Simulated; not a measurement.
**H_i (antibonding, by P) (+1) in a 54-atom cell of BP (F-43m)**

Aim: the structure, spin and electronic states of H_i (antibonding, by P) in BP (F-43m) with charge +1. The model is a cell of 54 host atoms with 1 H put in.

Main program and level: unnamed code; plane-wave PAW DFT, r2SCAN and HSE06; relaxation and single points of a defect supercell at fixed charge in a uniform background.

### Step 1. Set-up

The cell holds 55 atoms: 27 B, 27 P and 1 H. Its edges and angles: a = 9.623 Å, b = 9.623 Å, c = 9.623 Å, α = 60.0°, β = 60.0°, γ = 60.0°. It derives from BP (space group F-43m). Nearest the centre at fractional (0.189, 0.523, 0.523): H55 at 0.00 Å, P10 at 1.43 Å, B17 at 2.01 Å, B29 at 2.01 Å, B33 at 2.01 Å, P46 at 2.20 Å, P8 at 2.20 Å, P4 at 2.20 Å. The cell carries charge +1.

Coordinates:

```xyz
55
Lattice="0.0000 6.8046 6.8046 6.8046 0.0000 6.8046 6.8046 6.8046 0.0000" Properties=species:S:1:pos:R:3 pbc="T T T"
B     0.0000    0.0000    0.0000
P     3.4023    3.4023    3.4023
B     2.2682    2.2682    0.0000
P     5.6705    5.6705    3.4023
B     4.5364    4.5364    0.0000
P     7.9386    7.9386    3.4023
B     2.2682    0.0000    2.2682
P     5.6705    3.4023    5.6705
B     4.5364    2.2682    2.2682
P     7.9386    5.6705    5.6705
B     6.8046    4.5364    2.2682
P    10.2068    7.9386    5.6705
B     4.5364    0.0000    4.5364
P     7.9386    3.4023    7.9386
B     6.8046    2.2682    4.5364
P    10.2068    5.6705    7.9386
B     9.0727    4.5364    4.5364
P    12.4750    7.9386    7.9386
B     0.0000    2.2682    2.2682
P     3.4023    5.6705    5.6705
B     2.2682    4.5364    2.2682
P     5.6705    7.9386    5.6705
B     4.5364    6.8046    2.2682
P     7.9386   10.2068    5.6705
B     2.2682    2.2682    4.5364
P     5.6705    5.6705    7.9386
B     4.5364    4.5364    4.5364
P     7.9386    7.9386    7.9386
B     6.8046    6.8046    4.5364
P    10.2068   10.2068    7.9386
B     4.5364    2.2682    6.8046
P     7.9386    5.6705   10.2068
B     6.8046    4.5364    6.8046
P    10.2068    7.9386   10.2068
B     9.0727    6.8046    6.8046
P    12.4750   10.2068   10.2068
B     0.0000    4.5364    4.5364
P     3.4023    7.9386    7.9386
B     2.2682    6.8046    4.5364
P     5.6705   10.2068    7.9386
B     4.5364    9.0727    4.5364
P     7.9386   12.4750    7.9386
B     2.2682    4.5364    6.8046
P     5.6705    7.9386   10.2068
B     4.5364    6.8046    6.8046
P     7.9386   10.2068   10.2068
B     6.8046    9.0727    6.8046
P    10.2068   12.4750   10.2068
B     4.5364    4.5364    9.0727
P     7.9386    7.9386   12.4750
B     6.8046    6.8046    9.0727
P    10.2068   10.2068   12.4750
B     9.0727    9.0727    9.0727
P    12.4750   12.4750   12.4750
H     7.1123    4.8441    4.8441
```

The host's dielectric constants go in as inputs: 9.31 for the electrons alone, 9.42 with the ions, computed on the host (DFPT, PBEsol, on the r2SCAN cell), and a cell off the functional's own equilibrium shifts the ionic part.

The cell's shortest repeat is 9.6 Å.

### Step 2. Geometry, r2SCAN

Each atom starts 0.05 Å or so off its site in a random direction: a symmetric start keeps its symmetry, and would miss off-centre moves and Jahn–Teller distortions. Forces are taken on a 2×2×2 shifted mesh. The cell holds 1 electron fewer than the neutral one, with a uniform background that keeps it neutral on the whole.

Input file qp1.relax/input.yaml:

```yaml
crystal:
  lattice:
    - [0.0, 2.26818541, 2.26818541]
    - [2.26818541, 0.0, 2.26818541]
    - [2.26818541, 2.26818541, 0.0]
  atoms:
    - { symbol: B, position: [0.0, 0.0, 0.0] }
    - { symbol: P, position: [0.75, 0.75, 0.75] }
  supercell: [3, 3, 3]
  defects:
    - { interstitial: { symbol: H, position: [0.189277, 0.522611, 0.522611] } }
total_charge: 1
basis:
  ecutwfc: 500
  xc_grid: 2
hamiltonian:
  xc: r2scan
  pseudopotentials: { kind: paw, paw: { folder: soft_1 } }
kpoints:
  mp_grid: { grid: [2, 2, 2], shift: [0.5, 0.5, 0.5] }
scf:
  occupations: { method: fixed }
  max_iter: 80
output:
  forces: true
  charged_corrections:
    epsilon: 9.31
    static_epsilon: 9.42
    defect_position: [0.189277, 0.522611, 0.522611]
relax:
  f_tol: 0.02
  max_steps: 60
  random_displacement: { amplitude: 0.05, seed: 8338 }
checkpoint:
  write: "../qp1.relax.run"
  compress: false
  write_wavefunctions: true
  write_every: 100000
```

Run with:

```bash
$ dft run input.yaml --threads 4 --pin off --max-ram 14131MiB --backend cpu --events-out ev --progress --plain --runs-dir out
```

Numbers of over 12 decimals in the logs are rounded to 6 here.

The program printed:

```text
[... repeated set-up lines and file paths are left out, and long positions are rounded to six places ...]
Engine: dft, aarch64-unknown-linux-gnu
Pseudopotentials: kind: paw
Pseudopotential: B, paw, valence charge 3, recommended cutoff 500 eV (meta_gga), soft_1/B.paw
Pseudopotential: P, paw, valence charge 5, recommended cutoff 500 eV (meta_gga), soft_1/P.paw
Pseudopotential: H, paw, valence charge 1, recommended cutoff 500 eV (meta_gga), soft_1/H.paw
Functional definition: r2SCAN
  parameter k0 = 0.174
  parameter k1 = 0.065
  parameter a1 = 4.9479
  exchange = r2scan_x(k0 = k0, k1 = k1, a1 = a1)
  correlation = r2scan_c
Crystal: 55 atoms, lattice volume = 630.129 Å³
Basis set: ecut = 500 eV, 16049 PW (Γ), exchange–correlation on 144×144×144 points (8 copies of the dense FFT grid, shifted against one another)
Bands: 163, of which v1, the nominal top of the filled ones, is band 108 counted from 1 (107 counted from 0)
Symmetry: 1 space group operations
k-points: 4 of 8 (time reversal used)
Non-local potential: B, projectors of the file, l = 0: 2, l = 1: 2, l = 2: 1
Non-local potential: P, projectors of the file, l = 0: 2, l = 1: 2, l = 2: 1
Non-local potential: H, projectors of the file, l = 0: 2, l = 1: 1
PAW form: soft (Blöchl's): semilocal exchange-correlation on the pseudo side does not see the compensation charge
PAW frozen core: B, regenerated for the run's functional (the file was generated under x = pbe(κ = 0.804, μ = 0.219515), c = pbe(β = 0.066725))
PAW frozen core: P, regenerated for the run's functional (the file was generated under x = pbe(κ = 0.804, μ = 0.219515), c = pbe(β = 0.066725))
PAW one-centre angular grid: B, 302 points (default); XC on 223 of its mesh's 2233 points in the sphere
PAW one-centre angular grid: P, 302 points (default); XC on 160 Gauss nodes
PAW one-centre angular grid: H, 302 points (default); XC on 160 Gauss nodes
Initial density: superposition of atomic densities (chi_scale 0.1, normalization cell, long waves kept (reshape's long-wave potential 0.01 eV rms))
Initial wavefunctions: pseudopotential atomic-orbital guess
Functional: x = r2scan, c = r2scan; τ floored in thin density (d = 2e-4 eV/Å³)
SCF iter   1: F=—  HF=-24781.944555 eV  |F-HF|=—  |Δ(HF+E_count)|=         —  Δρ=8.66e-2  dr2=5.13e1  dr2_τ=5.69e0  ethr=3.10e-3  ⟨swp⟩=5.0  Hψ=2322  notcnv=0  defer=208
preconditioner: auto → Resta (q_TF=auto, 2.282 Å⁻¹)  ε∞=4.5  [insulator: Δε(μ)=0.313 eV  Ē_g=11.698 eV  n_scr=136 (ndim 8)  ℏωp=21.7 eV  f_vac=0.000  ε∞_Penn≈4.5]
SCF iter   2: F=—  HF=-24772.326050 eV  |F-HF|=—  |Δ(HF+E_count)|=    9.62e0  Δρ=4.29e-2  dr2=1.11e1  dr2_τ=2.49e-1  ethr=3.10e-3  ⟨swp⟩=3.0  Hψ=1150  notcnv=0  defer=211
SCF iter   3: F=—  HF=-24771.361892 eV  |F-HF|=—  |Δ(HF+E_count)|=   9.64e-1  Δρ=1.08e-2  dr2=1.21e0  dr2_τ=2.99e-2  ethr=3.10e-3  ⟨swp⟩=3.0  Hψ=875  notcnv=0  defer=209
SCF iter   4: F=—  HF=-24771.344919 eV  |F-HF|=—  |Δ(HF+E_count)|=   1.70e-2  Δρ=4.00e-3  dr2=2.55e-1  dr2_τ=7.48e-3  ethr=5.62e-4  ⟨swp⟩=3.0  Hψ=707  notcnv=0  defer=212
SCF iter   5: F=—  HF=-24771.318868 eV  |F-HF|=—  |Δ(HF+E_count)|=   2.61e-2  Δρ=1.88e-3  dr2=4.07e-2  dr2_τ=6.83e-4  ethr=1.18e-4  ⟨swp⟩=2.8  Hψ=697  notcnv=0  defer=212
SCF iter   6: F=—  HF=-24771.314483 eV  |F-HF|=—  |Δ(HF+E_count)|=   4.39e-3  Δρ=4.41e-4  dr2=1.99e-3  dr2_τ=5.32e-5  ethr=1.88e-5  ⟨swp⟩=3.8  Hψ=796  notcnv=0  defer=212
SCF iter   7: F=—  HF=-24771.314171 eV  |F-HF|=—  |Δ(HF+E_count)|=   3.12e-4  Δρ=9.09e-5  dr2=8.70e-5  dr2_τ=5.19e-6  ethr=9.21e-7  ⟨swp⟩=2.5  Hψ=930  notcnv=0  defer=212
SCF iter   8: F=—  HF=-24771.314166 eV  |F-HF|=—  |Δ(HF+E_count)|=   5.05e-6  Δρ=3.66e-5  dr2=1.38e-5  dr2_τ=4.59e-7  ethr=4.63e-9  ⟨swp⟩=6.0  Hψ=2167  notcnv=0
SCF iter   9: F=-24771.314165 eV  HF=-24771.314165 eV  |F-HF|=2.83e-7  |Δ(HF+E_count)|=   1.10e-6  Δρ=8.72e-6  dr2=6.33e-7  dr2_τ=2.02e-8  ethr=4.63e-9  ⟨swp⟩=4.2  Hψ=1781  notcnv=0
SCF 1 converged in 9 iterations: F = -24771.314165 eV  dr2 = 6.33e-7
  greatest PAW one-centre occupation: 0.765 electrons in one spin orbital (limit 2), on the P atom at site 45 (counted from 0), in its partial waves of l = 0
relax step   1: F+E_penalty+E_count = -24771.31416453 eV  Δ(F+E_penalty+E_count) = +0.000e0 eV  max|allowed force component| = 1.739e0 eV/Å  Δτ_max = 0.0000 Å  (9 SCF iters, dr2 threshold 1.00e-5 eV, accepted)
[... the SCF cycles and remarks between the steps are left out from here to the last step ...]
relax step   2: F+E_penalty+E_count = -24772.39327863 eV  Δ(F+E_penalty+E_count) = -1.079e0 eV  max|allowed force component| = 9.330e-1 eV/Å  Δτ_max = 0.0690 Å  (7 SCF iters, dr2 threshold 1.00e-4 eV, accepted)
relax step   3: F+E_penalty+E_count = -24772.77611547 eV  Δ(F+E_penalty+E_count) = -3.828e-1 eV  max|allowed force component| = 6.618e-1 eV/Å  Δτ_max = 0.2000 Å  (5 SCF iters, dr2 threshold 5.44e-5 eV, accepted)
relax step   4: F+E_penalty+E_count = -24772.98555580 eV  Δ(F+E_penalty+E_count) = -2.094e-1 eV  max|allowed force component| = 1.044e0 eV/Å  Δτ_max = 0.1950 Å  (5 SCF iters, dr2 threshold 1.00e-4 eV, accepted)
relax step   5: F+E_penalty+E_count = -24773.23968280 eV  Δ(F+E_penalty+E_count) = -2.541e-1 eV  max|allowed force component| = 1.310e0 eV/Å  Δτ_max = 0.1950 Å  (4 SCF iters, dr2 threshold 1.00e-4 eV, accepted)
relax step   6: F+E_penalty+E_count = -24773.54520608 eV  Δ(F+E_penalty+E_count) = -3.055e-1 eV  max|allowed force component| = 1.304e0 eV/Å  Δτ_max = 0.1951 Å  (4 SCF iters, dr2 threshold 1.00e-4 eV, accepted)
relax step   7: F+E_penalty+E_count = -24773.75787851 eV  Δ(F+E_penalty+E_count) = -2.127e-1 eV  max|allowed force component| = 1.313e0 eV/Å  Δτ_max = 0.1951 Å  (4 SCF iters, dr2 threshold 1.00e-4 eV, accepted)
relax step   8: F+E_penalty+E_count = -24773.83040560 eV  Δ(F+E_penalty+E_count) = -7.253e-2 eV  max|allowed force component| = 4.199e-1 eV/Å  Δτ_max = 0.0898 Å  (4 SCF iters, dr2 threshold 1.00e-4 eV, accepted)
relax step   9: F+E_penalty+E_count = -24773.86236868 eV  Δ(F+E_penalty+E_count) = -3.196e-2 eV  max|allowed force component| = 7.812e-1 eV/Å  Δτ_max = 0.1721 Å  (5 SCF iters, dr2 threshold 1.80e-5 eV, accepted)
relax step  10: F+E_penalty+E_count = -24773.92978307 eV  Δ(F+E_penalty+E_count) = -6.741e-2 eV  max|allowed force component| = 3.622e-1 eV/Å  Δτ_max = 0.0678 Å  (4 SCF iters, dr2 threshold 6.24e-5 eV, accepted)
relax step  11: F+E_penalty+E_count = -24773.96674134 eV  Δ(F+E_penalty+E_count) = -3.696e-2 eV  max|allowed force component| = 2.338e-1 eV/Å  Δτ_max = 0.1657 Å  (4 SCF iters, dr2 threshold 2.82e-5 eV, accepted)
relax step  12: F+E_penalty+E_count = -24773.97146696 eV  Δ(F+E_penalty+E_count) = -4.726e-3 eV  max|allowed force component| = 4.086e-2 eV/Å  Δτ_max = 0.0831 Å  (4 SCF iters, dr2 threshold 1.18e-5 eV, accepted)
SCF iter   1: F=—  HF=-24773.971803 eV  |F-HF|=—  |Δ(HF+E_count)|=         —  Δρ=7.10e-4  dr2=1.61e-3  dr2_τ=3.10e-4  ethr=7.68e-6  ⟨swp⟩=6.0  Hψ=1355  notcnv=0  defer=212
SCF iter   2: F=—  HF=-24773.972085 eV  |F-HF|=—  |Δ(HF+E_count)|=   2.82e-4  Δρ=3.97e-4  dr2=4.80e-4  dr2_τ=1.21e-5  ethr=7.45e-7  ⟨swp⟩=2.0  Hψ=928  notcnv=0  defer=212
SCF iter   3: F=—  HF=-24773.972139 eV  |F-HF|=—  |Δ(HF+E_count)|=   5.36e-5  Δρ=2.65e-5  dr2=3.18e-6  dr2_τ=1.96e-7  ethr=2.22e-7  ⟨swp⟩=2.0  Hψ=737  notcnv=0  defer=212
SCF iter   4: F=—  HF=-24773.971931 eV  |F-HF|=—  |Δ(HF+E_count)|=   2.08e-4  Δρ=8.82e-6  dr2=4.55e-7  dr2_τ=1.67e-8  ethr=1.47e-9  ⟨swp⟩=2.5  Hψ=996  notcnv=0  defer=208
SCF iter   5: F=-24773.971931 eV  HF=-24773.971931 eV  |F-HF|=3.13e-8  |Δ(HF+E_count)|=   1.70e-7  Δρ=2.01e-6  dr2=4.62e-8  dr2_τ=2.65e-9  ethr=4.63e-11  ⟨swp⟩=5.0  Hψ=2284  notcnv=0
SCF 13 converged in 5 iterations: F = -24773.971931 eV  dr2 = 4.62e-8
relax step  13: F+E_penalty+E_count = -24773.97193081 eV  Δ(F+E_penalty+E_count) = -4.639e-4 eV  max|allowed force component| = 1.443e-2 eV/Å  Δτ_max = 0.0311 Å  (5 SCF iters, accepted)
NSCF: frozen V_eff on 4 k-points
the band table was solved once a step of the walk had ended and its energy, with any forces and stress, was formed, with the checks that follow a solve (3960 applications of the Hamiltonian). They found nothing against the state; [...]
iter 1 solved again at ethr=2.14e-11 eV; its pass at ethr=3.10e-3 eV (dr2=4.61e-8 eV) is discarded
SCF iter   1: F=—  HF=-24773.971931 eV  |F-HF|=—  |Δ(HF+E_count)|=         —  Δρ=2.00e-6  dr2=4.62e-8  dr2_τ=2.65e-9  ethr=2.14e-11  ⟨swp⟩=1.0  Hψ=1820  notcnv=0
SCF iter   2: F=-24773.971931 eV  HF=-24773.971931 eV  |F-HF|=3.62e-9  |Δ(HF+E_count)|=   7.06e-9  Δρ=8.87e-7  dr2=6.36e-9  dr2_τ=1.22e-10  ethr=2.14e-11  ⟨swp⟩=4.0  Hψ=1745  notcnv=0
SCF 14 converged in 2 iterations: F = -24773.971931 eV  dr2 = 6.36e-9
NSCF: frozen V_eff on 4 k-points
the band table was solved once a step of the walk had ended and its energy, with any forces and stress, was formed, with the checks that follow a solve (2507 applications of the Hamiltonian). They found nothing against the state; [...]
SCF converged after 2 iterations
Free energy (F): -24773.971931 eV
Harris-Foulkes:  -24773.971931 eV  (|F-HF|=3.62e-9)
Internal energy: -24773.971931 eV  (E = F + TS)
E sigma→0 (E₀):  -24773.971931 eV
Fermi energy:    8.982961 eV
--- Per-component energies (eV) ---
  E_band       = 507.680194
  E_kinetic    = 3264.112320
  E_local      = -1648.161947  (includes V_loc(G=0)·N_el)
  E_nonlocal   = 1048.103563
  E_hartree    = 465.825691
  E_xc         = -2742.139753
  E_vxc        = -2944.918316  (∫ρ·V_xc dr)
  E_paw        = -17432.175700  (= ΣΔE_a)
  E_vpaw       = -276.678258  (= ΣTr[D̂ρ^β])
  E_aug_tail   = -0.000075  (compensation charges beyond the density's cutoff)
  E_vtau       = 133.571455  (kinetic-family band-sum trace: ∫τ·v_τ [+ j·A + Jᵃ·Aᵃ] dr)
  E_ewald      = -7726.585350
  E_core_change = -2.950681  (= ΣΔE_core)
  E_smearing   = -0.000000  (= −TS)
  E_closure    = -0.000000  (closes the sum)
  E_deformation_potential = 16.295632  (in the stress; not in F)
  Σ components = -24773.971931   (vs F -24773.971931, Δ=0.00e0)
--- Forces (eV/Å), atoms counted from 1 ---
  atom   1  B     -0.00038555     0.00114492     0.00010211
  atom   2  P     -0.00053201     0.00032036    -0.00015557
  [... 1 atom left out ...]
  atom   4  P     -0.00274246    -0.00102534     0.00331964
  [... 3 atoms left out ...]
  atom   8  P      0.00252013    -0.00052360    -0.00089998
  [... 1 atom left out ...]
  atom  10  P      0.00411765     0.00537326     0.00908683
  atom  11  B      0.00040683    -0.00074201     0.00039722
  [... 3 atoms left out ...]
  atom  15  B     -0.00292198     0.00036132     0.00150977
  [... 1 atom left out ...]
  atom  17  B      0.00211588    -0.01335701    -0.01421994
  [... 11 atoms left out ...]
  atom  29  B     -0.00427886     0.00207658    -0.00275320
  [... 3 atoms left out ...]
  atom  33  B     -0.00020642    -0.00122653     0.00145105
  [... 12 atoms left out ...]
  atom  46  P     -0.00635437     0.00351473     0.00150724
  [... 8 atoms left out ...]
  atom  55  H      0.00341253    -0.01002076    -0.01265179
  max |Σ_I F_I| component: 7.29e-3 eV/Å
--- Charged-cell corrections in eV (Makov–Payne, q = +1.000 e, ε = 9.420) ---
  F (periodic)     = -24773.971931  (uncorrected; the corrections below are reported, never added to it)
  E_corr1          = +0.257494  (monopole, q²α_M/2εL)
  F Makov-Payne    = -24773.714437  (F + E_corr1; no measured alignment; for a localised charge, not one spread in a band: unchecked)
  no potential alignment in this run, which stands beside a crystal: run the host's input off dft write-host-input, and read the two finished runs by dft place-levels (neither reads a slab, a wire or a sheet, whose cell leaves a vacuum)
--- Band table (eV) ---
  k-point 0: bands = ["-7.0181", "-6.0083", "-5.5222", "-5.3015", [... 155 left out ...] "15.6043", "15.7147", "15.7247", "16.6276"]
  k-point 1: bands = ["-6.7263", "-6.2878", "-5.9534", "-5.6269", [... 155 left out ...] "15.6541", "15.7142", "15.8330", "15.8478"]
  [... further k-points left out ...]
--- Relaxed structure (13 steps of the walk, 13 accepted, 0 SCFs on fresh bases) ---
  F+E_penalty+E_count = -24773.97193081 eV   max|allowed force component| = 1.443e-2 eV/Å
  atoms:
    - { symbol: B, position: [0.002248, -0.000856, -0.002080] }
    - { symbol: P, position: [0.253045, 0.248970, 0.247711] }
    [... 1 atom left out ...]
    - { symbol: P, position: [0.252123, 0.250579, 0.580197] }
    [... 3 atoms left out ...]
    - { symbol: P, position: [0.252444, 0.581409, 0.249166] }
    [... 1 atom left out ...]
    - { symbol: P, position: [0.289793, 0.570045, 0.568886] }
    - { symbol: B, position: [0.001407, 0.333215, 0.665451] }
    [... 3 atoms left out ...]
    - { symbol: B, position: [0.001557, 0.666669, 0.331919] }
    [... 1 atom left out ...]
    - { symbol: B, position: [-0.032430, 0.677487, 0.675980] }
    [... 11 atoms left out ...]
    - { symbol: B, position: [0.342574, 0.326256, 0.664543] }
    [... 3 atoms left out ...]
    - { symbol: B, position: [0.343635, 0.665449, 0.324533] }
    [... 12 atoms left out ...]
    - { symbol: P, position: [0.907793, 0.583069, 0.581821] }
    [... 8 atoms left out ...]
    - { symbol: H, position: [0.114595, 0.600736, 0.589072] }
```

The job ended after 3.9 min (4 threads of Arm Neoverse V2, shared host; peak memory 3 GiB).

Step by step:

```
step  energy less that of the first step (eV)  largest force component (eV/Å)
   1                                   0.0000                          1.7391
   2                                  -1.0791                          0.9330
   3                                  -1.4620                          0.6618
   4                                  -1.6714                          1.0444
   5                                  -1.9255                          1.3099
   6                                  -2.2310                          1.3040
   7                                  -2.4437                          1.3130
   8                                  -2.5162                          0.4199
   9                                  -2.5482                          0.7812
  10                                  -2.6156                          0.3622
  11                                  -2.6526                          0.2338
  12                                  -2.6573                          0.0409
  13                                  -2.6578                          0.0144
```

The atoms that moved most (Å, from the sites as typed, ahead of the random displacement, the mean shift of all atoms taken out):

```
atom      dx      dy      dz  length
 H55   0.988  -0.057   0.012   0.990
 P10  -0.184   0.172   0.169   0.303
 B17   0.141  -0.158  -0.158   0.265
 P46  -0.008  -0.071  -0.073   0.103
 B33  -0.064   0.009   0.051   0.082
 B29  -0.058   0.048   0.004   0.075
 P26  -0.053   0.016   0.030   0.063
 B53   0.012  -0.041  -0.042   0.060
```

The largest force component ends at 0.0144 eV/Å, within the tolerance of 0.02 eV/Å. The energy fell by 2.66 eV, counted from the randomly displaced start.

Neighbours of H55 at the end:

```
atom  distance (Å)
 B17         1.279
 P10         1.483
 P46         2.117
 B33         2.430
 B29         2.489
 P52         2.672
 P48         2.727
 B15         2.853
 B11         2.910
```

Among the atoms that came to bonding distance: B17–H55 1.28 Å (from 2.01).

(Continued in part 2 of 2.)

[Logs are printed without paths, hosts, clocks, repeated set-up lines and the standing remarks that a program may print on its own settings, such as how far it seeks lower states.]

[Hosts, paths, dates, database ids (printed as entryN), source tags and the programs' standing remarks are cut or masked in the printed files.]

[A defect's name tells the site on which it was built; relaxed atoms can leave that site.]

[For some hosts the program warned that the k-mesh of the response run may be too coarse for force constants and the static dielectric constant; such warnings are not shown here.]
